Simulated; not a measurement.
# The interstitial O_i (void) in GaN (P6_3mc) at charge 0, part 2 of 2

Aim: the structure, spin and electronic states of O_i (void) in GaN (P6_3mc) with charge 0. The model is a cell of 72 host atoms with 1 O put in.

Plane-wave PAW DFT, r2SCAN; relaxation and single points of a defect supercell.

So far: Set-up; Relaxing the atoms, r2SCAN.

## (2) Relaxing the atoms, r2SCAN (continued)

Level of this step: plane-wave PAW DFT, r2SCAN; relaxation of all atoms of a defect supercell; PAW set soft_1.

Relaxation path:

```
step  energy less that of the first step (eV)  largest force component (eV/Å)
   1                                   0.0000                          2.7695
   2                                  -1.9035                          1.4461
   3                                  -2.7304                          1.2054
   4                                  -3.0130                          1.6017
   5                                  -3.4790                          1.5584
   6                                  -4.0873                          1.4515
   7                                  -4.7793                          1.5289
   8                                  -5.1793                          1.0473
   9                                  -5.3905                          0.3902
  10                                  -5.5106                          0.3465
  11                                  -5.5753                          0.5308
  12                                  -5.5953                          0.6624
  13                                  -5.6119                          0.0483
  14                                  -5.6119                          0.0474
  15                                  -5.6127                          0.0053
```

The atoms that moved most (Å, from the sites as typed, ahead of the random displacement):

```
atom      dx      dy      dz  length
 O73   0.538   1.506   0.258   1.620
 N68  -0.113   0.041   0.526   0.540
Ga70   0.014  -0.033  -0.469   0.470
 N71   0.073  -0.068  -0.180   0.206
Ga69   0.048  -0.053  -0.132   0.151
Ga41  -0.104  -0.054   0.090   0.148
Ga65   0.091  -0.078   0.076   0.142
Ga49  -0.028   0.080   0.091   0.125
```

The largest force component ends at 0.0053 eV/Å, within the tolerance of 0.02 eV/Å. The energy fell by 5.61 eV, counted from the randomly displaced start.

Neighbours of O73 at the end:

```
atom  distance (Å)
 N68         1.454
Ga70         1.807
Ga65         1.951
 N71         2.431
Ga49         2.736
Ga41         2.738
 N20         2.777
 N60         2.780
```

Among the atoms that came to bonding distance: N68–O73 1.45 Å (from 2.08).

## (3) Levels and charges at this geometry

The relaxed structure is kept and the sampling changed to a 2×2×2 shifted mesh. This run also reports how far each state near the gap is spread.

The sampling is now a 2×2×2 shifted mesh.

q0.point/input.yaml reads:

```yaml
crystal:
  checkpoint: "../q0.relax.run"
  host: checkpoint
basis:
  ecutwfc: 500
  xc_grid: 2
hamiltonian:
  xc: r2scan
  pseudopotentials: { kind: paw, paw: { folder: soft_1 } }
kpoints:
  mp_grid: { grid: [2, 2, 2], shift: [0.5, 0.5, 0.5] }
scf:
  occupations: { method: fermi_dirac, width: 0.01 }
  max_iter: 100
output:
  forces: true
  eigenvalues: true
  charged_corrections:
    epsilon: [5.83, 5.83, 6.02]
    static_epsilon: [10.1, 10.1, 11.19]
    defect_position: [0.666667, 0.666667, 0.09375]
  eigenstates: { localisation: true }
  populations: true
  band_densities: [{ bands: [v1, v1] }, { bands: [c1, c1] }]
  write_density: true
  write_potential: true
  volumetric_format: npy
checkpoint:
  read: "../q0.relax.run"
  write: "../q0.point.run"
  compress: false
  write_wavefunctions: false
  write_every: 100000
```

Command:

```bash
$ dft run input.yaml --threads 4 --pin off --max-ram 15073MiB --backend cpu --events-out ev --progress --plain --runs-dir out
```

Numbers of over 12 decimals in the logs are rounded to 6 here.

The log of the run:

```text
[...]
crystal.checkpoint: the structure is that of <dir>, a `relax` run, at its step 15: its result, under r2scan at a charge of 0 e; 73 atoms read, 0 with a starting moment; crystal.structure_sha256 for this input is
[...]
Crystal: 73 atoms, lattice volume = 818.845 Å³
Basis set: ecut = 500 eV, 20899 PW (Γ), exchange–correlation on 144×144×160 points (8 copies of the dense FFT grid, shifted against one another)
Bands: 400, of which v1, the nominal top of the filled ones, is band 327 counted from 1 (326 counted from 0)
Symmetry: 1 space group operations
[...]
k-points: 4 of 8 (time reversal used)
[...]
Stability of the state it starts from, as read at its close in the unpolarized treatment: not read negative (Ritz values of 1 − χ₀K, real part plus size of imaginary part, from 1.1 to 1.4, by its mixing steps under no symmetry)
[...]
SCF iter   7: F=-150914.199713 eV  HF=-150914.199713 eV  |F-HF|=2.68e-8  |Δ(HF+E_count)|=   7.45e-9  Δρ=3.66e-6  dr2=7.65e-8  dr2_τ=9.32e-9  ethr=1.53e-11  ⟨swp⟩=8.5  Hψ=11747  notcnv=0
SCF 1 converged in 7 iterations: F = -150914.199713 eV  dr2 = 7.65e-8
[...]
SCF converged after 7 iterations
Free energy (F): -150914.199713 eV
[...]
Internal energy: -150914.199713 eV  (E = F + TS)
E sigma→0 (E₀):  -150914.199713 eV
Fermi energy:    11.272428 eV
[...]
--- Forces (eV/Å), atoms counted from 1 ---
  atom   1  Ga    -0.00243538     0.00083210     0.00441952
  atom   2  Ga     0.00779962    -0.00056290     0.00127731
  [... 30 atoms left out ...]
  atom  33  Ga    -0.00468190    -0.00111111     0.00571544
  [... 2 atoms left out ...]
  atom  36  N     -0.00233997     0.01655157    -0.03222596
  [... 1 atom left out ...]
  atom  38  Ga     0.00893775    -0.00919958     0.00877137
  atom  39  N      0.00743681    -0.00279897     0.00882658
  [... 7 atoms left out ...]
  atom  47  N      0.01641716     0.01596014    -0.01716699
  [... 12 atoms left out ...]
  atom  60  N     -0.01028935     0.00949963    -0.00131855
  [... 1 atom left out ...]
  atom  62  Ga     0.00646475    -0.01422756     0.00361076
  [... 5 atoms left out ...]
  atom  68  N      0.00514220    -0.00385263     0.00821129
  [... 1 atom left out ...]
  atom  70  Ga     0.00443101    -0.00258290    -0.02042166
  [... 2 atoms left out ...]
  atom  73  O     -0.01101851     0.00348117     0.03821643
  max |Σ_I F_I| component: 6.35e-3 eV/Å
--- Band table (eV) ---
[...]
[... further k-points left out ...]
--- Löwdin populations: 73 sites ---
  site symbol       q [e]
     0     Ga     12.1445
     1     Ga     12.1482
  [... 30 atoms left out ...]
    32     Ga     12.1446
  [... 2 atoms left out ...]
    35      N      5.8138
  [... 1 atom left out ...]
    37     Ga     12.1414
    38      N      5.8184
  [... 7 atoms left out ...]
    46      N      5.8265
  [... 12 atoms left out ...]
    59      N      5.8160
  [... 1 atom left out ...]
    61     Ga     12.1356
  [... 5 atoms left out ...]
    67      N      5.5050
  [... 1 atom left out ...]
    69     Ga     12.0808
  [... 2 atoms left out ...]
    72      O      6.4824
  spilling = 0.001798 (of n_electrons = 654.000000)
--- Band densities, each state counted as filled ---
  window                                       electrons  max residual (eV)  cut levels
  bands: [v1, v1]                               2.000000             1.3e-9           0
  bands: [c1, c1]                               2.000000             1.3e-4           0
```

Wall time 3.7 min (4 threads of Arm Neoverse V1, shared host); peak memory 7.2 GiB; 15 min of CPU time.

Under r2SCAN at a 2×2×2 shifted mesh the largest force component on this structure is 0.04 eV/Å.

From eigenstates.tsv, first k-point; energies on the run's zero. The participation number counts the atoms that a state is spread over, of 73; bands count from 0.

```
spin  band  energy (eV)  occupation  participation  largest share on  share
both   321        8.938        2.00           45.6               N72   0.04
both   322        8.968        2.00           36.9               N71   0.06
both   323        9.159        2.00           47.3               N60   0.03
both   324        9.211        2.00           46.1               N47   0.03
both   325        9.424        2.00            7.6               O73   0.27
both   326        9.733        2.00            5.2               N68   0.38
both   327       13.439        0.00           69.2               N36   0.02
both   328       14.194        0.00           61.8               N55   0.03
both   329       14.216        0.00           64.2               N60   0.03
both   330       14.493        0.00           65.5              Ga34   0.02
both   331       14.580        0.00           67.6              Ga17   0.02
```

Under r2SCAN at the first k-point of a 2×2×2 shifted mesh, the highest filled state is spread over 5 of 73 atoms, and the lowest empty one, 3.71 eV above it, is spread over 69 of 73 atoms.

Löwdin populations of the atoms near the centre, and their excess over far atoms of the same element, which can also hold differences between inequivalent host sites (the log counts sites from 0):

```
atom  distance from the centre (Å)  electrons  excess
 O73                          1.62      6.482       -
Ga62                          2.08     12.136  -0.011
 N36                          2.09      5.814  -0.007
Ga38                          2.09     12.141  -0.005
 N60                          2.11      5.816  -0.005
Ga70                          2.31     12.081  -0.066
 N68                          2.41      5.505  -0.316
Ga33                          2.45     12.145  -0.002
```

Smooth density of the highest filled band in the ab plane at fractional z = 0.094, through the centre, with atoms of O within 0.45 Å of it.

Ten steps, logarithmic in the rise over the least value, from '_' (0.00 Å⁻³) to '@' (0.48 Å⁻³), each cell a mean:
```
____________________________________________::::..____
________________________________________::==**++..____
____________________..________________::++@@@@++--::..
______________________________________==##@@%%**==::__
____________________________________..--++==**++--..__
______________________________________....--==--..____
________________________________________..::::..______
______________________________________________________
______________________________________________________
______________________________________________________
______________________________________________________
______________________________________________________
______________________________________________________
______________________________________________________
______________________________________________________
______________________________________________________
__________________________________________..__________
________________________________________..____________
______________________________________________________
______________________________________________________
______________________________________________________
______________________________________________________
______________________________________________________
______________________________________________________
```
Columns run along a (9.5 Å), rows up along b (9.5 Å). Atoms in or near the plane, at fractional coordinates: O at (0.81, 0.85).

Smooth density of the lowest empty band in the ab plane at fractional z = 0.094, through the centre, with atoms of O within 0.45 Å of it.

Ten even steps from '0' (0.12 × 1e-3 Å⁻³) to '9' (8.08 × 1e-3 Å⁻³), each cell a mean:
```
111111222221111223322100001
111111122111001222221000000
100111111100001222110153000
111111111000012221101693000
111111111111122211001430001
222211111222222211000000012
332211122333322111000000123
332211123333221111110011233
322111223332111122111011233
211001223211001222111011233
110001222110011222110011222
100011221100112222111111121
111111211111122221111111111
222222222222222222221111111
232221222333222222222111122
332211223332211122222111123
322111233322111122221001223
321001233211001222210001233
210011222110001222110001233
110112222100011221110012222
111122221111112221111122221
122222222222222222222222211
222222222222222222222221111
122111222222211223322211111
```
Columns run along a (9.5 Å), rows up along b (9.5 Å). Atoms in or near the plane, at fractional coordinates: O at (0.81, 0.85).

Electrostatic potential energy in the ab plane at fractional z = 0.094, through the centre, with atoms of O within 0.45 Å of it. With pseudopotentials it is smooth inside the atoms' cores, unlike the true potential.

Values in eV, 13 rows by 16 columns, each cell a mean:
```
13 10  8 11 13 13 11  7  9 13 13 13 12 10 12 14
10  4  6 12 13 11  6  5 10 13 13 12  5  3  8 13
11 10 12 13 13 11 10 11 13 13 14 12  4  6 13 13
13 13 13 12 13 13 13 13 13 13 14 14 14 13 13 13
13 11  9 11 13 13 12 10 10 13 14 13 11 10 12 13
11  5  5 11 13 12  7  4  9 13 13  9  4  7 12 13
10  7 10 12 13 11  8  9 12 13 12  9  8 11 13 12
12 12 13 13 13 12 12 13 13 13 13 12 13 13 13 13
13 12 11 12 13 13 13 11 11 13 13 13 12 11 12 13
12  7  6 11 13 12  9  5  9 12 13 11  6  7 12 13
10  5  8 12 13 11  6  6 11 13 12  8  5 10 13 12
12 11 12 13 13 12 11 12 13 13 12 11 12 13 13 13
14 13 12 12 13 13 13 12 12 13 13 13 13 13 14 14
```
Columns run along a (9.5 Å; values clipped at the 3rd and 97th percentile), rows up along b (9.5 Å). Atoms in or near the plane, at fractional coordinates: O at (0.81, 0.85).

From the caveats of place-levels on the r2SCAN run of this state at a 2×2×2 shifted mesh, each cut to its opening words:

- charge 0: its displacements don't fall off away from the defect: farther atoms stand 0.019 Å off the host's places

## (4) Outcome

```json
{
  "charge": "0",
  "total moment": "none, the run has no spin polarisation",
  "energy gained in the first finished relaxation of this state as set up": "5.61 eV, from the start as set up",
  "largest displacement from the places given at the start": "1.62 Å",
  "neighbours of O73": "N 1.45, Ga 1.81, Ga 1.95, N 2.43, Ga 2.74, Ga 2.74, N 2.78, N 2.78 Å",
  "highest filled state at the first k-point": "spread over 5 of 73 atoms",
  "lowest empty state at the first k-point": "3.71 eV above it, spread over 69 of 73 atoms"
}
```

**Reading.** At charge 0 the cell relaxes by 5.61 eV from its start (a figure that depends in part on that start) in its first finished relaxation; after the last one (r2SCAN) atoms stand up to 1.62 Å from the places given at the start; at the first k-point the highest filled state is spread over 5 of 73 atoms and the lowest empty one lies 3.71 eV above it. place-levels (r2SCAN) holds charge 0 at 0 μB, and puts (0/−1) at 2.99 eV (no change of the lowest state) above the valence top, with a gap of 2.35 eV. The energy fell by 5.613 eV from the randomly displaced start; against the sites as typed, O73 ends farthest off, by 1.62 Å. O73 ends 1.62 Å from where it was put, so the defect's name tells the start alone. Limits: r2SCAN makes the gap too small and tends to spread out bound carriers.

[Logs are printed without paths, hosts, clocks, repeated set-up lines and the standing remarks that a program may print on its own settings, such as how far it seeks lower states.]

[Hosts, paths, dates, database ids (printed as entryN), source tags and the programs' standing remarks are cut or masked in the printed files.]

[A defect's name tells the site on which it was built; relaxed atoms can leave that site.]

[For some hosts the program warned that the k-mesh of the response run may be too coarse for force constants and the static dielectric constant; such warnings are not shown here.]
